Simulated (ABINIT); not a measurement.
# PbI2 (P-3m1): G0W0 with ABINIT, start to end, part 3 of 3

Wanted: ground state, empty states, screening and self-energy for PbI2 (P-3m1).

ABINIT 10.8.3; PBE and many-body steps on it, plane waves. Known limits of the many-body steps: not at the basis limit; no spin-orbit coupling; coarse k mesh.

So far. Step 3 (Bands along the symmetry lines): The gap is 2.233 eV, as in the run before at this level. Step 4 (Empty states on the mesh, 3×3×2 mesh, 199 bands): On this mesh the gap is 2.233 eV.

## Step 5: Screening, 3×3×2 mesh, 181 bands, screening to 108.8 eV

The RPA dielectric matrix is built and inverted for each q.

This step: RPA screening on PBE, plane waves, norm-conserving pseudopotentials.

run.abi

```
acell 3*1.0 Angstrom
rprim 
  4.554999999978 0.000000000005 0.000000000000
  -2.277499999993 3.944745714217 0.000000000000
  0.000000000000 0.000000000000 6.977000000000
ntypat 2
znucl 82 53
natom 3
typat 1 2 2
xred 
  0.000000000000 0.000000000000 0.000000000000
  0.333333333333 0.666666666667 0.265000000000
  0.666666666667 0.333333333333 0.735000000000
pp_dirpath "pseudos"
pseudos "Pb.upf, I.upf"
ecut 34
ngkpt 3 3 2
nshiftk 1
shiftk 0 0 0
kptopt 1
chksymbreak 0
istwfk *1
occopt 1
irdwfk 1
optdriver 3
nband 181
ecuteps 4
inclvkb 2
awtr 1
symchi 1
indata_prefix "in"
outdata_prefix "out"
tmpdata_prefix "tmp"
```

Command:

```sh
$ OMP_NUM_THREADS=1 mpirun -n 8 abinit run.abi > log
```

Numbers of over 12 decimals in the logs are rounded to 6 here.

The log of the run:

```text
.Version 10.8.3 of ABINIT. v10.8.2 released Aug 2026.

 Symmetries : space group P-3 m 1 (#164); Bravais hP (primitive hexag.)
[... echo of the input left out ...]
== DATASET  1 ==================================================================
-   mpi_nproc: 8, omp_nthreads: 1 (-1 if OMP is not activated)

--- !DatasetInfo
iteration_state: {dtset: 1, }
dimensions: {natom: 3, nkpt: 6, mband: 181, nsppol: 1, nspinor: 1, nspden: 1, mpw: 8051, }
cutoff_energies: {ecut:  34.0, pawecutdg:  -1.0, }
electrons: {nelect:   7.20000000E+01, charge:   0.00000000E+00, occopt:   1.00000000E+00, tsmear:   1.00000000E-02, }

 SCREENING: Calculation of the susceptibility and dielectric matrices

 Based on a program developped by R.W. Godby, V. Olevano, G. Onida, and L. Reining.
 Incorporated in ABINIT by V. Olevano, G.-M. Rignanese, and M. Torrent.
.Using double precision arithmetic ; gwpc =  8

[... cell and pseudopotentials left out ...]
--------------------------------------------------------------------------------

 ==== K-mesh for the wavefunctions ====
 Number of points in the irreducible wedge :     6
[... list of points left out ...]
 Together with 12 symmetry operations and time-reversal symmetry
 yields    18 points in the full Brillouin Zone.

 ==== Q-mesh for the screening function ====
 Number of points in the irreducible wedge :     6
[... list of points left out ...]
 Together with 12 symmetry operations and time-reversal symmetry
 yields    18 points in the full Brillouin Zone.

 setmesh: FFT mesh size selected  =    27x   27x   48
          total number of points  =        34992

 vcoul_init : cutoff-mode = AUXILIARY_FUNCTION
 q-points for optical limit:   1
     1)      0.000010    0.000020    0.000030

- screening: taking advantage of time-reversal symmetry
- Maximum band index for partially occupied states nbvw = 36
- Remaining bands to be divided among processors   nbcw = 145
- Number of bands treated by each node ~18

 Number of electrons calculated from density =   72.0000; Expected =   72.0000
 average of density, n =  0.085106
 r_s =    1.4103
 omega_plasma =   28.1407 [eV]

 calculating chi0 at frequencies [eV] :
  1    0.000000E+00    0.000000E+00
  2    0.000000E+00    2.814074E+01

--------------------------------------------------------------------------------
  q-point number  1        q = ( 0.000000, 0.000000, 0.000000) [r.l.u.]
--------------------------------------------------------------------------------
[... chi0 elements left out ...]
 For q-point:  0.000010 0.000020 0.000030
  dielectric constant =   6.0830
  dielectric constant without local fields =   7.5481

  Average fulfillment of the sum rule on Im[epsilon] for q-point    1 :     63.52  [%]
[... wings left out ...]
  q-point number  2        q = ( 0.333333, 0.000000, 0.000000) [r.l.u.]
--------------------------------------------------------------------------------
[... chi0 elements left out ...]
  Average fulfillment of the sum rule on Im[epsilon] for q-point    2 :     68.39  [%]

 [... 4 further q-points ...]
```

The job ended after 26 s (8 MPI ranks of AMD EPYC 9R45, shared host; peak memory 2.5 GiB).

This step gave:

| Property | Result |
| --- | --- |
| ε∞ with local fields, on this mesh, along the program's q direction | 6.083 |
| the same without local fields | 7.548 |
| plasma frequency | 28.14 eV |
| plane waves in the screening matrix | 311 |

Local fields lower ε∞ by 19 %. On a Γ-centred mesh this coarse the value itself is usually too large, while a short band sum pulls it down.

## Step 6: Self-energy, 3×3×2 mesh, 181 bands, screening to 108.8 eV

The self-energy is evaluated for the states that the input lists, and the levels follow from it, in one-shot runs by the linearised quasiparticle equation.

This step: G0W0 on PBE, plane waves, norm-conserving pseudopotentials.

run.abi: that of step 5 with these lines changed.

```diff
@@ -24,8 +24,17 @@
 irdwfk 1
-optdriver 3
+optdriver 4
 nband 181
+gwcalctyp 0
+ecutsigx 34
+symsigma 1
+nkptgw 2
+kptgw 
+  0.0000000000 0.0000000000 0.5000000000
+  0.0000000000 0.0000000000 0.0000000000
+bdgw 
+  34 39
+  34 39
 ecuteps 4
-inclvkb 2
-awtr 1
-symchi 1
+irdscr 1
+ppmodel 1
 indata_prefix "in"
```

The log of the run:

```text
.Version 10.8.3 of ABINIT. v10.8.2 released Aug 2026.

 Symmetries : space group P-3 m 1 (#164); Bravais hP (primitive hexag.)
[... echo of the input left out ...]
== DATASET  1 ==================================================================
-   mpi_nproc: 8, omp_nthreads: 1 (-1 if OMP is not activated)

--- !DatasetInfo
iteration_state: {dtset: 1, }
dimensions: {natom: 3, nkpt: 6, mband: 181, nsppol: 1, nspinor: 1, nspden: 1, mpw: 8051, }
cutoff_energies: {ecut:  34.0, pawecutdg:  -1.0, }
electrons: {nelect:   7.20000000E+01, charge:   0.00000000E+00, occopt:   1.00000000E+00, tsmear:   1.00000000E-02, }

 SIGMA: Calculation of the GW corrections

 Based on a program developped by R.W. Godby, V. Olevano, G. Onida, and L. Reining.
 Incorporated in ABINIT by V. Olevano, G.-M. Rignanese, and M. Torrent.
.Using double precision arithmetic ; gwpc =  8

[... cell and pseudopotentials left out ...]
--------------------------------------------------------------------------------

 ==== K-mesh for the wavefunctions ====
 Number of points in the irreducible wedge :     6
[... list of points left out ...]
 Together with 12 symmetry operations and time-reversal symmetry
 yields    18 points in the full Brillouin Zone.

 ==== Q-mesh for screening function ====
 Number of points in the irreducible wedge :     6
[... list of points left out ...]
 Together with 12 symmetry operations and time-reversal symmetry
 yields    18 points in the full Brillouin Zone.

 vcoul_init : cutoff-mode = AUXILIARY_FUNCTION
 q-points for optical limit:   1
     1)      0.000010    0.000020    0.000030
 setmesh: FFT mesh size selected  =    40x   40x   72
          total number of points  =       115200

 Number of electrons calculated from density =   72.0000; Expected =   72.0000
 average of density, n =  0.085106
 r_s =    1.4103
 omega_plasma =   28.1407 [eV]

 === KS Band Gaps ===
  >>>> For spin  1
   Minimum direct gap =   2.2328 [eV], located at k-point      :   0.0000  0.0000  0.5000
   Fundamental gap    =   2.2328 [eV], Top of valence bands at :   0.0000  0.0000  0.5000
                                       Bottom of conduction at :   0.0000  0.0000  0.5000
 SIGMA fundamental parameters:
 PLASMON POLE MODEL  1
 number of plane-waves for SigmaX                 8051
 number of plane-waves for SigmaC and W            311
 number of plane-waves for wavefunctions          8051
 number of bands                                   181
 number of independent spin polarizations            1
 number of spinorial components                      1
 number of k-points in IBZ                           6
 number of q-points in IBZ                           6
 number of symmetry operations                      12
 number of k-points in BZ                           18
 number of q-points in BZ                           18
 number of frequencies for dSigma/dE                 9
 frequency step for dSigma/dE [eV]                0.25
 number of omega for Sigma on real axis              0
 max omega for Sigma on real axis  [eV]           0.00
 zcut for avoiding poles [eV]                     0.10

 EPSILON^-1 parameters (SCR file):
 dimension of the eps^-1 matrix on file            311
 dimension of the eps^-1 matrix used               311
 number of plane-waves for wavefunctions          8051
 number of bands                                   181
 number of q-points in IBZ                           6
 number of frequencies                               2
 number of real frequencies                          1
 number of imag frequencies                          1

 matrix elements of self-energy operator (all in [eV])

 Perturbative Calculation

--- !SelfEnergy_ee
iteration_state: {dtset: 1, }
kpoint     : [   0.000,    0.000,    0.500, ]
spin       : 1
KS_gap     :    2.233
QP_gap     :    3.018
Delta_QP_KS:    0.785
data: !SigmaeeData |
     Band     E0 <VxcDFT>   SigX SigC(E0)      Z dSigC/dE  Sig(E)    E-E0       E
       34   3.210 -13.620 -16.287   1.937   0.797  -0.254 -14.202  -0.582   2.628
       35   3.210 -13.620 -16.287   1.937   0.797  -0.254 -14.202  -0.582   2.628
       36   3.967 -13.940 -15.801   1.366   0.805  -0.243 -14.337  -0.398   3.570
       37   6.200  -9.975  -6.274  -3.232   0.826  -0.211  -9.587   0.388   6.588
       38   7.162 -10.947  -7.105  -3.195   0.821  -0.219 -10.416   0.531   7.693
       39   7.162 -10.947  -7.105  -3.195   0.821  -0.219 -10.416   0.531   7.693

--- !SelfEnergy_ee
iteration_state: {dtset: 1, }
kpoint     : [   0.000,    0.000,    0.000, ]
spin       : 1
KS_gap     :    3.191
QP_gap     :    4.126
Delta_QP_KS:    0.934
data: !SigmaeeData |
     Band     E0 <VxcDFT>   SigX SigC(E0)      Z dSigC/dE  Sig(E)    E-E0       E
       34   3.034 -13.447 -16.195   1.983   0.796  -0.256 -14.056  -0.609   2.425
       35   3.034 -13.447 -16.195   1.983   0.796  -0.256 -14.056  -0.609   2.425
       36   3.254 -13.538 -16.049   1.857   0.797  -0.254 -14.059  -0.521   2.733
       37   6.446 -10.164  -6.464  -3.199   0.823  -0.215  -9.751   0.413   6.859
       38   7.345 -11.219  -7.298  -3.232   0.818  -0.223 -10.656   0.563   7.908
       39   7.345 -11.219  -7.298  -3.232   0.818  -0.223 -10.656   0.563   7.908

== END DATASET(S) ==============================================================
================================================================================

 -outvars: echo values of variables after computation  --------
           etotal      0.0000000000E+00
            nband         181
             nkpt           6
          spgroup         164
 [... the other variables as echoed above ...]

 Calculation completed.
```

The job ended after 7.9 s (8 MPI ranks; peak memory 1.9 GiB; 61 s of CPU time).

Numbers from this step:

| Item | Value |
| --- | --- |
| G0W0 gap on the points computed | 3.018 eV |
| starting gap on the mesh | 2.233 eV |
| k of the valence top | 0, 0, 0.5 |
| k of the conduction bottom | 0, 0, 0.5 |
| Z at the valence top | 0.805 |
| Z at the conduction bottom | 0.826 |
| least direct G0W0 gap on the computed points | 3.018 eV |

The gap on the mesh goes from 2.23 eV to 3.02 eV, a correction of +0.79 eV.

Limits: finite bands, cutoff and mesh; no spin-orbit coupling; coarse k mesh. v1 is the top filled band, c1 the lowest empty one. The levels before and after the correction (eV, zero at the valence-band top of each column):

|  | conduction bottom | valence top |
| --- | --- | --- |
| Kohn-Sham | 2.23 | 0.00 |
| G0W0 | 3.02 | 0.00 |

|  | level | energy (eV) |
| --- | --- | --- |
| Kohn-Sham | (0 0 0.5) v3-v2 | -0.757 |
| Kohn-Sham | (0 0 0.5) v1 | 0.000 |
| Kohn-Sham | (0 0 0.5) c1 | 2.233 |
| Kohn-Sham | (0 0 0.5) c2-c3 | 3.194 |
| G0W0 | (0 0 0.5) v3-v2 | -0.942 |
| G0W0 | (0 0 0.5) v1 | 0.000 |
| G0W0 | (0 0 0.5) c1 | 3.018 |
| G0W0 | (0 0 0.5) c2-c3 | 4.123 |

## Step 7: Where the time went

Times are wall times on 8 MPI ranks of AMD EPYC 9R45, shared host, good to a factor of about two.

| step | time | share | memory (GiB) |
| --- | --- | --- | --- |
| ground state | 36 s | 21 % | 0.94 |
| bands along the symmetry lines | 46 s | 27 % | 1.1 |
| empty states on the mesh | 54 s | 32 % | 0.91 |
| screening | 26 s | 15 % | 2.5 |
| self-energy | 7.9 s | 5 % | 1.9 |

## Step 8: Outcome

```json
{"PBE gap": "2.23 eV, direct", "G0W0 gap on the mesh": "3.02 eV", "GW settings": "3×3×2 mesh, 181 bands, screening to 108.8 eV, Godby-Needs plasmon pole", "known limits": "not at the basis limit; no spin-orbit coupling; coarse k mesh"}
```

G0W0 moves the gap on the mesh from 2.23 eV to 3.02 eV (+0.79 eV), with Z of 0.81 and 0.83 at the edges. Local fields lower the RPA ε∞ on this mesh from 7.55 to 6.08; a Γ-centred mesh this coarse tends to raise both, most where the direct gap is narrow, while a short band sum lowers them. Only 2 of the mesh's irreducible points were corrected, so a valley elsewhere could overtake. Bands and cutoff are finite, so the gap is not at the basis limit. The miss can reach some tenths of an eV and take either sign; the mesh is an error of its own. In the G0W0 run levels were corrected at 2 k points alone, so a gap called «on the mesh» is the least over those, and an edge elsewhere would be missed. The 3×3×2 mesh is coarse for this cell, which bears on the long-range parts of exchange and screening. Where an edge is built on 6p states of lead, bismuth or thallium, scalar-relativistic gaps usually stand too wide, by a few tenths to over one eV. The many-body steps are scalar-relativistic: spin-orbit coupling is not in them.

[Paths, hosts, dates, memory and timing lines, banners, echoed tables and standing remarks are left out of the program output.]

[Logs are printed without paths, hosts, clocks, repeated set-up lines and the standing remarks that a program may print on its own settings, such as how far it seeks lower states.]

[Runs of the session that timed out or met a known fault of the program may be left out.]

[Hosts, paths, dates, database ids (printed as entryN), source tags and the programs' standing remarks are cut or masked in the printed files.]

[G0W0 gaps are taken among the corrected bands and points alone; a level outside them can change the order at an edge.]

[Where the unnamed code stands beside ABINIT at settings called matched, ABINIT's density can come from a denser mesh and the files from another edition; pairs whose starting gaps differed by over 0.03 eV were left out, so agreement reads better than it is.]
